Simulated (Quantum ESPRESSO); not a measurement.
**Fixed-spin-moment curve of MnAs**

Wanted: E(M) for MnAs from a parallel start.

Main program and level: Quantum ESPRESSO 7.5; LDA; plane waves with GBRV 1.5 LDA potentials, no spin-orbit coupling.

The database entry behind the starting cell differs from later determinations by our own check (0.1 to 0.3 % short, probably kX units), so it need not match the best structure at ambient conditions.

## 1. Set-up

The structure is hexagonal, space group P6_3/mmc (No. 194). Conventional cell: a = 3.710 Å, b = 3.710 Å, c = 5.691 Å, α = 90.00°, β = 90.00°, γ = 120.00°. Nearest to Mn lie 6 As at 2.57 Å and 2 Mn at 2.85 Å. As has 6 Mn at 2.57 Å nearest. Farther neighbours are not listed.

The cell comes from the Crystallography Open Database.

## 2. No moment imposed

The input, pw.in:

```
&CONTROL
  calculation = 'scf'
  prefix = 'pwscf'
  outdir = './tmp'
  pseudo_dir = './pseudo'
  disk_io = 'nowf'
/
&SYSTEM
  ibrav = 0
  nat = 4
  ntyp = 2
  ecutwfc = 40
  ecutrho = 280
  nbnd = 32
  occupations = 'smearing'
  smearing = 'fd'
  degauss = 0.00734986
  nspin = 2
  starting_magnetization(1) = 0.2333
  starting_magnetization(2) = 0
/
&ELECTRONS
  conv_thr = 8d-09
  electron_maxstep = 150
  mixing_beta = 0.3
/
ATOMIC_SPECIES
Mn     54.9380 mn_lda_v1.5.uspp.F.UPF
As     74.9216 as_lda_v1.uspp.F.UPF
CELL_PARAMETERS angstrom
   3.7100000000    0.0000000000    0.0000000000
  -1.8550000000    3.2129542480    0.0000000000
   0.0000000000    0.0000000000    5.6910000000
ATOMIC_POSITIONS crystal
Mn      0.0000000000    0.0000000000    0.0000000000
Mn      0.0000000000    0.0000000000    0.5000000000
As      0.3333333333    0.6666666667    0.2500000000
As      0.6666666667    0.3333333333    0.7500000000
K_POINTS automatic
8 8 8 0 0 0
```

The run is started by

```bash
$ OMP_NUM_THREADS=1 mpirun -n 4 pw.x -nk 4 -in pw.in > pw.out
```

The program printed:

```text
Program PWSCF v.7.5 starts

     Message from routine setup:
     using ibrav=0 with symmetry is DISCOURAGED, use correct ibrav instead

     K-points division:     npool     =       4
     Subspace diagonalization in iterative solution of the eigenvalue problem:

     G-vector sticks info
     --------------------
     sticks:   dense  smooth     PW     G-vecs:    dense   smooth      PW
     Sum         955     547    163                36183    15685    2621

     Using Slab Decomposition

     bravais-lattice index     =            0
     lattice parameter (alat)  =       7.0109  a.u.
     unit-cell volume          =     457.7872 (a.u.)^3
     number of atoms/cell      =            4
     number of atomic types    =            2
     number of electrons       =        40.00
     number of Kohn-Sham states=           32
     kinetic-energy cutoff     =      40.0000  Ry
     charge density cutoff     =     280.0000  Ry
     scf convergence threshold =      8.0E-09
     mixing beta               =       0.3000
     number of iterations used =            8  plain     mixing
     Exchange-correlation= SLA  PZ   NOGX NOGC
                           (   1   1   0   0   0   0   0)

     celldm(1)=   7.010884  celldm(2)=   0.000000  celldm(3)=   0.000000
     celldm(4)=   0.000000  celldm(5)=   0.000000  celldm(6)=   0.000000

     crystal axes: (cart. coord. in units of alat)
               a(1) = (   1.000000   0.000000   0.000000 )
               a(2) = (  -0.500000   0.866025   0.000000 )
               a(3) = (   0.000000   0.000000   1.533962 )

     reciprocal axes: (cart. coord. in units 2 pi/alat)
               b(1) = (  1.000000  0.577350 -0.000000 )
               b(2) = (  0.000000  1.154701  0.000000 )
               b(3) = (  0.000000 -0.000000  0.651907 )

     PseudoPot. # 1 for Mn read from file:
     mn_lda_v1.5.uspp.F.UPF
     Pseudo is Ultrasoft + core correction, Zval = 15.0
     Generated by new atomic code, or converted to UPF format
     Using radial grid of  859 points,  6 beta functions with:
                l(1) =   0
                l(2) =   0
                l(3) =   1
                l(4) =   1
                l(5) =   2
                l(6) =   2
     Q(r) pseudized with  8 coefficients,  rinner =    0.950   0.950   0.950
                                                       0.950   0.950

     PseudoPot. # 2 for As read from file:
     as_lda_v1.uspp.F.UPF
     Pseudo is Ultrasoft + core correction, Zval =  5.0
     Generated by new atomic code, or converted to UPF format
     Using radial grid of  875 points,  6 beta functions with:
                l(1) =   0
                l(2) =   0
                l(3) =   1
                l(4) =   1
                l(5) =   2
                l(6) =   2
     Q(r) pseudized with  8 coefficients,  rinner =    1.300   1.300   1.300
                                                       1.300   1.300

     atomic species   valence    mass     pseudopotential
     Mn               15.00    54.93800     Mn( 1.00)
     As                5.00    74.92160     As( 1.00)

     Starting magnetic structure
     atomic species   magnetization
     Mn              0.233
     As              0.000

     24 Sym. Ops., with inversion, found (12 have fractional translation)

   Cartesian axes

     site n.     atom                  positions (alat units)
         1        Mn     tau(   1) = (   0.0000000   0.0000000   0.0000000  )
         2        Mn     tau(   2) = (   0.0000000   0.0000000   0.7669811  )
         3        As     tau(   3) = (  -0.0000000   0.5773503   0.3834906  )
         4        As     tau(   4) = (   0.5000000   0.2886751   1.1504717  )

     number of k points=    50  Fermi-Dirac smearing, width (Ry)=  0.0073
                       cart. coord. in units 2pi/alat
        k(    1) = (   0.0000000   0.0000000   0.0000000), wk =   0.0019531
        k(    2) = (   0.0000000   0.0000000   0.0814883), wk =   0.0039062
        k(    3) = (   0.0000000   0.0000000   0.1629766), wk =   0.0039062
        k(    4) = (   0.0000000   0.0000000   0.2444649), wk =   0.0039062
        k(    5) = (   0.0000000   0.0000000  -0.3259533), wk =   0.0019531
        [... 45 further k-points ...]

     Dense  grid:    36183 G-vectors     FFT dimensions: (  40,  40,  60)

     Smooth grid:    15685 G-vectors     FFT dimensions: (  30,  30,  48)

     Check: negative core charge=   -0.000025
     Generating pointlists ...
     new r_m :   0.2859 (alat units)  2.0045 (a.u.) for type    1
     new r_m :   0.2859 (alat units)  2.0045 (a.u.) for type    2

     Initial potential from superposition of free atoms

     starting charge      38.9995, renormalised to      40.0000
     Starting wfcs are   34 randomized atomic wfcs

     Self-consistent Calculation

     iteration #  1     ecut=    40.00 Ry     beta= 0.30
     Davidson diagonalization with overlap
     ethr =  1.00E-02,  avg # of iterations =  4.1

     total energy              =    -501.18806670 Ry
     estimated scf accuracy    <       2.75347966 Ry

     total magnetization       =     5.76 Bohr mag/cell
     absolute magnetization    =     5.96 Bohr mag/cell

     iteration #  2     ecut=    40.00 Ry     beta= 0.30
     Davidson diagonalization with overlap
     ethr =  6.88E-03,  avg # of iterations =  2.2

     total energy              =    -501.66518629 Ry
     estimated scf accuracy    <       2.54029771 Ry

     total magnetization       =     4.72 Bohr mag/cell
     absolute magnetization    =     5.36 Bohr mag/cell

     iteration #  3     ecut=    40.00 Ry     beta= 0.30
     Davidson diagonalization with overlap
     ethr =  6.35E-03,  avg # of iterations =  1.2

     total energy              =    -501.99956773 Ry
     estimated scf accuracy    <       0.04793906 Ry

     total magnetization       =     5.94 Bohr mag/cell
     absolute magnetization    =     6.43 Bohr mag/cell

     [... further iterations left out ...]

     iteration #  9     ecut=    40.00 Ry     beta= 0.30
     Davidson diagonalization with overlap
     ethr =  5.12E-09,  avg # of iterations =  1.0

     total energy              =    -502.01068966 Ry
     estimated scf accuracy    <       0.00000020 Ry

     total magnetization       =     5.90 Bohr mag/cell
     absolute magnetization    =     6.51 Bohr mag/cell

     iteration # 10     ecut=    40.00 Ry     beta= 0.30
     Davidson diagonalization with overlap
     ethr =  5.01E-10,  avg # of iterations =  2.4

     total energy              =    -502.01068973 Ry
     estimated scf accuracy    <       0.00000010 Ry

     total magnetization       =     5.90 Bohr mag/cell
     absolute magnetization    =     6.52 Bohr mag/cell

     iteration # 11     ecut=    40.00 Ry     beta= 0.30
     Davidson diagonalization with overlap
     ethr =  2.40E-10,  avg # of iterations =  2.1

     total energy              =    -502.01068976 Ry
     estimated scf accuracy    <       0.00000002 Ry

     total magnetization       =     5.90 Bohr mag/cell
     absolute magnetization    =     6.52 Bohr mag/cell

     iteration # 12     ecut=    40.00 Ry     beta= 0.30
     Davidson diagonalization with overlap
     ethr =  4.32E-11,  avg # of iterations =  3.8

     Magnetic moment per site  (integrated on atomic sphere of radius R)
     atom   1 (R=0.286)  charge= 13.3809  magn=  2.9462
     atom   2 (R=0.286)  charge= 13.3809  magn=  2.9462
     atom   3 (R=0.286)  charge=  2.9965  magn= -0.1052
     atom   4 (R=0.286)  charge=  2.9965  magn= -0.1052

     End of self-consistent calculation

     Number of k-points >= 100: set verbosity='high' to print the bands.

     the Fermi energy is    10.8012 ev

!    total energy              =    -502.01068978 Ry
     estimated scf accuracy    <          7.8E-10 Ry
     smearing contrib. (-TS)   =      -0.00704666 Ry
     internal energy E=F+TS    =    -502.00364312 Ry

     The total energy is F=E-TS. E is the sum of the following terms:
     one-electron contribution =    -274.36760802 Ry
     hartree contribution      =     152.63243056 Ry
     xc contribution           =    -114.78310365 Ry
     ewald contribution        =    -265.48536201 Ry

     total magnetization       =     5.90 Bohr mag/cell
     absolute magnetization    =     6.52 Bohr mag/cell

     convergence has been achieved in  12 iterations

=------------------------------------------------------------------------------=
   JOB DONE.
=------------------------------------------------------------------------------=
```

The job ended after 35 s (4 MPI ranks of Arm Neoverse V1, shared host; peak memory 0.52 GiB).

Spin moment in the atom's sphere by atom:

```
atom  spin moment in the atom's sphere (μB)
 Mn1                                   2.95
 Mn2                                   2.95
 As3                                  -0.11
 As4                                  -0.11
```

Numbers from this step:

```yaml
smearing_term_ts: 0.09587 eV
magnetization: 5.901 μB
absolute_magnetization: 6.518 μB
final_state: ferromagnetic
```

## 3. Moment fixed at 0 μB

The two spin channels are filled to separate Fermi energies, so that the total moment meets the target. Half of the up one less the down one is the slope dE/dM.

Edit pw.in of step 2 so:

```diff
@@ -13,3 +13,3 @@
   ecutrho = 280
-  nbnd = 32
+  nbnd = 33
   occupations = 'smearing'
@@ -18,4 +18,5 @@
   nspin = 2
-  starting_magnetization(1) = 0.2333
+  starting_magnetization(1) = 0.0117
   starting_magnetization(2) = 0
+  tot_magnetization = 0
 /
```

The program printed:

```text
     [... lines left out ...]
Program PWSCF v.7.5 starts
     [... lines left out ...]
     number of atoms/cell      =            4
     [... lines left out ...]
     number of electrons       =        40.00 (up:  20.00, down:  20.00)
     number of Kohn-Sham states=           33
     kinetic-energy cutoff     =      40.0000  Ry
     charge density cutoff     =     280.0000  Ry
     scf convergence threshold =      8.0E-09
     [... lines left out ...]
     24 Sym. Ops., with inversion, found (12 have fractional translation)
     [... lines left out ...]
     number of k points=    50  Fermi-Dirac smearing, width (Ry)=  0.0073
     [... lines left out ...]
     iteration # 12     ecut=    40.00 Ry     beta= 0.30
     [... lines left out ...]
     Magnetic moment per site  (integrated on atomic sphere of radius R)
     atom   1 (R=0.286)  charge= 13.4178  magn=  0.0001
     atom   2 (R=0.286)  charge= 13.4178  magn=  0.0001
     atom   3 (R=0.286)  charge=  2.9427  magn= -0.0000
     atom   4 (R=0.286)  charge=  2.9427  magn= -0.0000
     [... lines left out ...]
     the spin up/dw Fermi energies are    10.4141   10.4142 ev
!    total energy              =    -501.92957312 Ry
     estimated scf accuracy    <          6.1E-09 Ry
     smearing contrib. (-TS)   =      -0.02317957 Ry
     [... lines left out ...]
     total magnetization       =    -0.00 Bohr mag/cell
     absolute magnetization    =     0.00 Bohr mag/cell
     convergence has been achieved in  12 iterations
```

Elapsed: 37 s, on 4 MPI ranks; peak memory 0.53 GiB.

Numbers from this step:

- magnetization: 0 μB
- absolute magnetization: 0 μB
- half the difference of the two Fermi energies: 0 meV
- largest moment: 0 μB

## 4. Moment fixed at 0.797 μB

Edit pw.in of step 3 so:

```diff
@@ -18,5 +18,5 @@
   nspin = 2
-  starting_magnetization(1) = 0.0117
+  starting_magnetization(1) = 0.0266
   starting_magnetization(2) = 0
-  tot_magnetization = 0
+  tot_magnetization = 0.797
 /
```

The program printed:

```text
     [... lines left out ...]
Program PWSCF v.7.5 starts
     [... lines left out ...]
     number of atoms/cell      =            4
     [... lines left out ...]
     number of electrons       =        40.00 (up:  20.40, down:  19.60)
     number of Kohn-Sham states=           33
     kinetic-energy cutoff     =      40.0000  Ry
     charge density cutoff     =     280.0000  Ry
     scf convergence threshold =      8.0E-09
     [... lines left out ...]
     24 Sym. Ops., with inversion, found (12 have fractional translation)
     [... lines left out ...]
     number of k points=    50  Fermi-Dirac smearing, width (Ry)=  0.0073
     [... lines left out ...]
     iteration # 13     ecut=    40.00 Ry     beta= 0.30
     [... lines left out ...]
     Magnetic moment per site  (integrated on atomic sphere of radius R)
     atom   1 (R=0.286)  charge= 13.4176  magn=  0.4448
     atom   2 (R=0.286)  charge= 13.4176  magn=  0.4448
     atom   3 (R=0.286)  charge=  2.9434  magn= -0.0394
     atom   4 (R=0.286)  charge=  2.9434  magn= -0.0394
     [... lines left out ...]
     the spin up/dw Fermi energies are    10.3109   10.5379 ev
!    total energy              =    -501.93294137 Ry
     estimated scf accuracy    <          5.5E-09 Ry
     smearing contrib. (-TS)   =      -0.02227150 Ry
     [... lines left out ...]
     total magnetization       =     0.80 Bohr mag/cell
     absolute magnetization    =     1.05 Bohr mag/cell
     convergence has been achieved in  13 iterations
```

Run time: 37 s. Hardware: 4 MPI ranks; peak memory 0.53 GiB; 2.5 min of CPU time.

Spin moment in the atom's sphere by atom:

```
atom  spin moment in the atom's sphere (μB)
 Mn1                                  0.445
 Mn2                                  0.445
 As3                                 -0.039
 As4                                 -0.039
```

This step gave:

* magnetization: 0.797 μB
* absolute magnetization: 1.049 μB
* half the difference of the two Fermi energies: -113.5 meV

## 5. Moment fixed at 1.593 μB

Edit pw.in of step 4 so:

```diff
@@ -18,5 +18,5 @@
   nspin = 2
-  starting_magnetization(1) = 0.0266
+  starting_magnetization(1) = 0.0531
   starting_magnetization(2) = 0
-  tot_magnetization = 0.797
+  tot_magnetization = 1.593
 /
```

The program printed:

```text
     [... lines left out ...]
Program PWSCF v.7.5 starts
     [... lines left out ...]
     number of atoms/cell      =            4
     [... lines left out ...]
     number of electrons       =        40.00 (up:  20.80, down:  19.20)
     number of Kohn-Sham states=           33
     kinetic-energy cutoff     =      40.0000  Ry
     charge density cutoff     =     280.0000  Ry
     scf convergence threshold =      8.0E-09
     [... lines left out ...]
     24 Sym. Ops., with inversion, found (12 have fractional translation)
     [... lines left out ...]
     number of k points=    50  Fermi-Dirac smearing, width (Ry)=  0.0073
     [... lines left out ...]
     iteration # 15     ecut=    40.00 Ry     beta= 0.30
     [... lines left out ...]
     Magnetic moment per site  (integrated on atomic sphere of radius R)
     atom   1 (R=0.286)  charge= 13.4167  magn=  0.8833
     atom   2 (R=0.286)  charge= 13.4167  magn=  0.8833
     atom   3 (R=0.286)  charge=  2.9458  magn= -0.0756
     atom   4 (R=0.286)  charge=  2.9458  magn= -0.0756
     [... lines left out ...]
     the spin up/dw Fermi energies are    10.2488   10.6648 ev
!    total energy              =    -501.94248527 Ry
     estimated scf accuracy    <          7.2E-10 Ry
     smearing contrib. (-TS)   =      -0.01986766 Ry
     [... lines left out ...]
     total magnetization       =     1.59 Bohr mag/cell
     absolute magnetization    =     2.07 Bohr mag/cell
     convergence has been achieved in  15 iterations
```

Elapsed: 43 s, on 4 MPI ranks; peak memory 0.53 GiB; 2.9 min of CPU time.

Read from the output:

```yaml
magnetization: 1.593 μB
absolute_magnetization: 2.074 μB
half_the_difference_of_the_two_fermi_energies: -208 meV
largest_moment: 0.8833 μB
```

## 6. E(M)

The runs not shown differ in the target, the start and the number of states alone. The point at 5.90 μB is the free run, entered with slope zero.

The energy over the lowest by total spin moment:

```
total spin moment (μB a cell)  energy over the lowest (meV a cell)
                         0.00                                 1104
                         0.80                                 1058
                         1.59                                  928
                         2.39                                  736
                         3.19                                  517
                         3.98                                  303
                         4.78                                  123
                         5.58                                 12.5
                         5.90                                    0
                         6.37                                 29.2
                         7.17                                  225
                         7.97                                  679
```

dE/dM against total spin moment:

```
total spin moment (μB a cell)  dE/dM (meV/μB)
                         0.00         -0.0316
                         0.80            -114
                         1.59            -208
                         2.39            -265
                         3.19            -279
                         3.98            -253
                         4.78            -192
                         5.58           -74.1
                         5.90               0
                         6.37             125
                         7.17             384
                         7.97             798
```

Largest site moment against total spin moment:

```
total spin moment (μB a cell)  largest site moment (μB)
                         0.00                    5.5e-5
                         0.80                     0.445
                         1.59                     0.883
                         2.39                      1.31
                         3.19                      1.72
                         3.98                      2.10
                         4.78                      2.47
                         5.58                      2.82
                         5.90                      2.95
                         6.37                      3.12
                         7.17                      3.39
                         7.97                      3.62
```

## 7. Summary of results

```
moment of the free run                              : 5.90 μB a cell
energy at zero total moment                         : 1104 meV a cell over the lowest
ΔE/ΔM² from the lowest point to 6.37 and to 5.58 μB : 131 and 119 meV/μB²
```

At zero total moment the site moments vanish, so the 1104 meV a cell is the energy of forming them. The points show one minimum alone. All runs start parallel; opposed orders may lie lower. Energies are free energies at an electronic temperature of 1160 K, which lowers moments and differences where the moments are itinerant.

[Logs and program files are shortened in this print: banners, set-up blocks, solver, clock and traceback lines can be left out without a mark of their own.]

[Logs are printed without paths, hosts, clocks, repeated set-up lines and the standing remarks that a program may print on its own settings, such as how far it seeks lower states.]

[Hosts, paths, dates, database ids (printed as entryN), source tags and the programs' standing remarks are cut or masked in the printed files.]

[Where a cell is said to come from a database of computed structures, the database is the Materials Project.]
